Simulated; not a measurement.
# Si3N4 (P6_3/m): Ca_Si, q = +1, part 2 of 2

Aim: the structure, spin and electronic states of Ca_Si in Si3N4 (P6_3/m) with charge +1. The model is a cell of 126 host atoms with 1 Si taken out and 1 Ca put in.

Plane-wave PAW DFT, PBEsol; relaxation and single points of a defect supercell at fixed charge in a uniform background.

So far: Starting point; Relaxing the atoms, PBEsol.

## 3. Single point

Level of this step: plane-wave PAW DFT, PBEsol; single point of a charged defect supercell on the structure relaxed with PBEsol; PAW set soft_1.

Defect states can disperse in a cell of this size, so the energy is taken again at a 2×2×2 shifted mesh, on the relaxed structure. This run also reports how far each state near the gap is spread, and the spin density at the nuclei.

The sampling is now a 2×2×2 shifted mesh.

qp1_M3.point/input.yaml reads:

```yaml
crystal:
  checkpoint: "../qp1_M3.relax.run"
  host: checkpoint
total_charge: 1
basis:
  ecutwfc: 420
  xc_grid: 2
hamiltonian:
  xc: pbesol
  pseudopotentials: { kind: paw, paw: { folder: soft_1 }, xc_functional: pbe }
kpoints:
  mp_grid: { grid: [2, 2, 2], shift: [0.5, 0.5, 0.5] }
magnetization:
  spin_polarized: true
  initial_magnetization: 3
  spin_locking: { lock_magnetization: hard }
scf:
  occupations: { method: fermi_dirac, width: 0.01 }
  max_iter: 60
output:
  forces: true
  eigenvalues: true
  charged_corrections:
    epsilon: [4.29, 4.29, 4.37]
    static_epsilon: [8.29, 8.29, 8.25]
    defect_position: [0.352834, 0.473222, 0.583333]
  eigenstates: { localisation: true }
  populations: true
  efg: {}
checkpoint:
  read: "../qp1_M3.relax.run"
  write: "../qp1_M3.point.run"
  compress: false
  write_wavefunctions: false
  write_every: 100000
```

Command:

```
dft run input.yaml --threads 4 --pin off --max-ram 15073MiB --backend cpu --events-out ev --progress --plain --runs-dir out
```

Numbers of over 12 decimals in the logs are rounded to 6 here.

Log:

```text
[...]
crystal.checkpoint: the structure is that of <dir>, a `relax` run, at its step 10: its result, under pbesol at a charge of 1 e; 126 atoms read, 0 with a starting moment; crystal.structure_sha256 for this input is
[...]
Crystal: 126 atoms, lattice volume = 1318.628 Å³
Basis set: ecut = 420 eV, 25805 PW (Γ), exchange–correlation on 180×180×120 points (8 copies of the dense FFT grid, shifted against one another)
Bands: 418, of which v1, the nominal top of the filled ones, is band 291 counted from 1 (290 counted from 0)
Symmetry: 1 space group operations
[...]
k-points: 4 of 8 (time reversal used)
[...]
Stability of the state it starts from, as read at its close in the collinear treatment: not read negative (Ritz values of 1 − χ₀K, real part plus size of imaginary part, from 0.88 to 1.1, by its mixing steps under no symmetry); [...]
Starting moments: Σ|m| = 3 μB on 126 of 126 sites; this step starts from the density that it was given
[...]
iter 1 solved again at ethr=1.25e-5 eV; its pass at ethr=3.10e-3 eV (dr2=7.26e-2 eV) is discarded
[...]
SCF iter  12: F=-62137.948503 eV  HF=-62137.948503 eV  |F-HF|=7.33e-9  |Δ(HF+E_count)|=   2.34e-8  Δρ=6.32e-7 (↑3.90e-7 ↓6.32e-7)  dr2=1.54e-8  dr2_m=1.05e-9  M=3.000 μB ∫|m|=3.189 μB  ethr=1.13e-11  ⟨swp⟩=3.0  Hψ=7444  notcnv=0
SCF 1 converged in 12 iterations: F = -62137.948503 eV  dr2 = 1.54e-8
[...]
SCF converged after 12 iterations
[...]
Magnetization: 3.0000 μB (292.0000 up, 289.0000 down)
Absolute magnetization: 3.1934 μB (∫|ρ↑−ρ↓|, with the PAW one-centre terms)
[...]
Per-site moments (μB) at R_I (Å): [(0.00026982, 0.710705), (0.000222004, 0.682155), (-0.000108681, 0.708176), [... 123 left out ...]
Free energy (F): -62137.948503 eV
[...]
Internal energy: -62137.945801 eV  (E = F + TS)
E sigma→0 (E₀):  -62137.947152 eV
Entropy (-TS):   -0.002702 eV (-0.021 meV/atom)
Fermi energy:    8.004488 (↑ 10.322734, ↓ 7.970795) eV
[...]
--- Forces (eV/Å), atoms counted from 1 ---
  atom   1  Si     0.02892869    -0.03785629     0.01849661
  atom   2  Si     0.03324069    -0.00628647     0.06196521
  [... 41 atoms left out ...]
  atom  44  Ca    -0.05806031    -0.04934032    -0.03880263
  [... 4 atoms left out ...]
  atom  49  Si     0.07850207     0.02533624     0.15267881
  [... 12 atoms left out ...]
  atom  62  N      0.04124227    -0.12125174    -0.01629992
  [... 4 atoms left out ...]
  atom  67  N     -0.00208945     0.00968917    -0.00806778
  [... 3 atoms left out ...]
  atom  71  N      0.03477230     0.02249887     0.04199106
  [... 11 atoms left out ...]
  atom  83  N      0.00132195     0.00196668     0.00616428
  [... 2 atoms left out ...]
  atom  86  Si     0.05301374    -0.04737439    -0.06289384
  [... 4 atoms left out ...]
  atom  91  Si     0.06892559     0.03223677    -0.13937181
  [... 21 atoms left out ...]
  atom 113  N     -0.03268723     0.07667022     0.03424820
  [... 13 atoms left out ...]
  max |Σ_I F_I| component: 7.29e-5 eV/Å
--- PAW observables at the nuclei: V_zz in 10²¹ V/m², potentials from the cell's mean, atoms counted from 1 ---
  [... 2 lines on atoms farther from the defect left out ...]
  atom   2  Si V_zz =    +2.255344   η = 0.7286   by run symmetry: allowed
            electrostatic potential = -1360.411153 V   contact ρ = 12820.395581 e/Å³   contact ρ_s (e/Å³): all electrons -0.072195, valence -0.070679
  [... 82 lines on atoms farther from the defect left out ...]
  atom  44  Ca V_zz =    +1.000355   η = 0.6515   by run symmetry: allowed
[...]
atom  49  Si V_zz =    -2.275512   η = 0.5288   by run symmetry: allowed
[...]
atom  62  N  V_zz =    -3.060019   η = 0.5751   by run symmetry: allowed
[...]
atom  67  N  V_zz =    -3.663975   η = 0.0194   by run symmetry: allowed
[...]
atom  71  N  V_zz =    -2.871063   η = 0.6974   by run symmetry: allowed
[...]
atom  83  N  V_zz =    -4.030955   η = 0.0772   by run symmetry: allowed
[...]
atom  86  Si V_zz =    +2.336874   η = 0.9991   by run symmetry: allowed
[...]
atom  91  Si V_zz =    -2.335796   η = 0.4841   by run symmetry: allowed
[...]
atom 113  N  V_zz =    -3.454158   η = 0.4915   by run symmetry: allowed
[...]
F Makov-Payne    = n/a  (the rows are of the electrons' constant alone; dft place-levels tells what screens the charge)
[...]
--- Band table (eV; the first three rows and the last of 8) ---
[...]
[... further k-points left out ...]
--- Löwdin populations: 126 sites ---
  site symbol       q [e]    m [muB]
     0     Si      2.6369    -0.0013
     1     Si      2.6778    -0.0052
  [... 41 atoms left out ...]
    43     Ca      8.2049     0.0107
  [... 4 atoms left out ...]
    48     Si      2.6525    -0.0081
  [... 12 atoms left out ...]
    61      N      5.8705     0.5704
  [... 4 atoms left out ...]
    66      N      5.9591     0.2810
  [... 3 atoms left out ...]
    70      N      6.0139     0.2102
  [... 11 atoms left out ...]
    82      N      5.8990     0.0279
  [... 2 atoms left out ...]
    85     Si      2.6742    -0.0047
  [... 4 atoms left out ...]
    90     Si      2.6518    -0.0083
  [... 21 atoms left out ...]
   112      N      6.0253     0.1720
  [... 13 atoms left out ...]
  spilling = 0.014290 (of n_electrons = 581.000000)
```

Run time: 9 min. Hardware: 4 threads of Intel Xeon Platinum 8259CL at 2.50GHz (Skylake/Cascade Lake), shared host; peak memory 10 GiB.

Under PBEsol at a 2×2×2 shifted mesh the largest force component on this structure is 0.15 eV/Å, so it isn't at rest in these settings.

States next to the filling edge at the first k-point, on the run's own zero (eigenstates.tsv). The participation number counts the atoms that a state is spread over, of 126; bands count from 0.

| spin | band | energy (eV) | occupation | participation | largest share on | share |
| --- | --- | --- | --- | --- | --- | --- |
| down | 283 | 7.670 | 1.00 | 46.9 | N71 | 0.08 |
| down | 284 | 7.708 | 1.00 | 17.7 | N113 | 0.20 |
| down | 285 | 7.730 | 1.00 | 35.3 | N71 | 0.08 |
| down | 286 | 7.761 | 1.00 | 42.2 | N64 | 0.06 |
| down | 287 | 7.868 | 1.00 | 23.6 | N62 | 0.15 |
| down | 288 | 7.912 | 1.00 | 30.2 | N113 | 0.10 |
| down | 289 | 8.007 | 0.03 | 20.0 | N62 | 0.17 |
| down | 290 | 8.081 | 0.00 | 12.7 | N67 | 0.23 |
| down | 291 | 8.242 | 0.00 | 12.3 | N62 | 0.22 |
| down | 292 | 12.639 | 0.00 | 86.5 | Si56 | 0.03 |
| down | 293 | 12.707 | 0.00 | 65.8 | Si56 | 0.06 |
| up | 286 | 7.630 | 1.00 | 39.6 | N62 | 0.06 |
| up | 287 | 7.706 | 1.00 | 46.0 | N113 | 0.06 |
| up | 288 | 7.730 | 1.00 | 41.4 | N113 | 0.07 |
| up | 289 | 7.793 | 1.00 | 29.0 | N22 | 0.09 |
| up | 290 | 7.866 | 1.00 | 44.6 | N66 | 0.06 |
| up | 291 | 7.941 | 1.00 | 36.8 | N113 | 0.08 |
| up | 292 | 12.625 | 0.00 | 82.2 | Si56 | 0.04 |
| up | 293 | 12.689 | 0.00 | 65.0 | Si56 | 0.06 |
| up | 294 | 12.802 | 0.00 | 94.7 | Si56 | 0.02 |
| up | 295 | 12.846 | 0.00 | 69.8 | Si56 | 0.05 |
| up | 296 | 12.929 | 0.00 | 44.9 | Si4 | 0.06 |

Valence electrons by atom (Löwdin), nearest atoms first, with the excess over far atoms of the same element, which can also hold differences between inequivalent host sites (the log counts sites from 0):

| atom | distance from the centre (Å) | electrons | excess |
| --- | --- | --- | --- |
| Ca44 | 0.32 | 8.205 | - |
| N67 | 1.96 | 5.959 | 0.063 |
| N113 | 2.01 | 6.025 | 0.129 |
| N71 | 2.07 | 6.014 | 0.118 |
| N62 | 2.41 | 5.870 | -0.025 |
| Si86 | 2.91 | 2.674 | 0.038 |
| Si2 | 2.95 | 2.678 | 0.042 |
| N83 | 2.99 | 5.899 | 0.003 |

The largest moments in the atoms' spheres: N62 0.36, N67 0.17, N76 0.15, N71 0.13, N113 0.10, N104 0.05 μB.

Contact couplings A = (2/3) μ0 ge μB gN μN ρs / (2S h), for each element's most abundant magnetic isotope:

| atom | isotope | distance from the centre (Å) | contact spin density (e/Å³) | A (MHz) |
| --- | --- | --- | --- | --- |
| Si52 | 29Si | 3.24 | -0.193 | 8.5 |
| Si56 | 29Si | 3.22 | -0.163 | 7.2 |
| Si91 | 29Si | 3.12 | -0.100 | 4.4 |
| Si49 | 29Si | 3.13 | -0.0983 | 4.3 |
| N62 | 14N | 2.41 | 0.233 | 3.7 |
| Si86 | 29Si | 2.91 | -0.0751 | 3.3 |
| Si2 | 29Si | 2.95 | -0.0722 | 3.2 |
| Si47 | 29Si | 3.17 | -0.0719 | 3.2 |
| Si46 | 29Si | 5.60 | -0.0686 | 3.0 |
| Si88 | 29Si | 5.59 | -0.0671 | 2.9 |

From the caveats of place-levels on the PBEsol run of this state at a 2×2×2 shifted mesh, each cut to its opening words:

- charge +1 (3 μB): it parts from the run at its places by a charge that spreads by about 2.5 Å along one vector (1.5 Å or more is wide), by its potential at epsilon [4.29, 4.29, [...]
- charge +1 (3 μB): its alignment with the host at atomic sites is doubtful: the mean over the far sites moves by +0.0590 eV from their farther parts to their nearer, more than [...]
- charge +1 (3 μB): its moments are held at its close (magnetization.spin_locking), by a field of 0.024 eV a Bohr magneton, and its energy and levels are of the state that this [...]

## 4. What came out

* charge: +1
* total moment: 3.00 μB, locked in the input
* energy gained in the first finished relaxation of this state as set up: 11.83 eV, from the randomly displaced start
* largest displacement from the ideal sites: 0.67 Å
* neighbours of Ca44: N 2.10, N 2.11, N 2.13, N 2.18, N 2.75, Si 2.91, Si 2.93 Å
* move of Ca44 off its site: 0.31 Å
* states at the filling edge: filled in part
* largest moment in an atom's sphere: 0.36 μB on N62

In words: At charge +1 the cell relaxes by 11.83 eV from its start (a figure that depends in part on that start) in its first finished relaxation; after the last one (PBEsol) atoms stand up to 0.67 Å from the ideal sites. place-levels (PBEsol) holds charge +1 at 1 μB (lowest) and 3 μB (0.02 eV over the lowest), and puts (+1/0) at -0.06 eV (with band filling) above the valence top, with a gap of 4.19 eV. The energy fell by 11.827 eV from the randomly displaced start; against the sites as typed, N62 ends farthest off, by 0.67 Å, once the mean shift is taken out. Under PBEsol at a 2×2×2 shifted mesh, some levels at the filling edge are filled in part, under a smearing of 0.01 eV. Under PBEsol the spin or a carrier reads as spread out; as far as it is, those hyperfine couplings shrink as the cell grows and aren't those of a centre alone. Keep in mind: the images are only 8.7 Å apart; PBEsol makes the gap too small and tends to spread out bound carriers; force components of up to 0.15 eV/Å remain in a run at the final settings.

[Logs are printed without paths, hosts, clocks, repeated set-up lines and the standing remarks that a program may print on its own settings, such as how far it seeks lower states.]

[Hosts, paths, dates, database ids (printed as entryN), source tags and the programs' standing remarks are cut or masked in the printed files.]

[A defect's name tells the site on which it was built; relaxed atoms can leave that site.]

[For some hosts the program warned that the k-mesh of the response run may be too coarse for force constants and the static dielectric constant; such warnings are not shown here.]
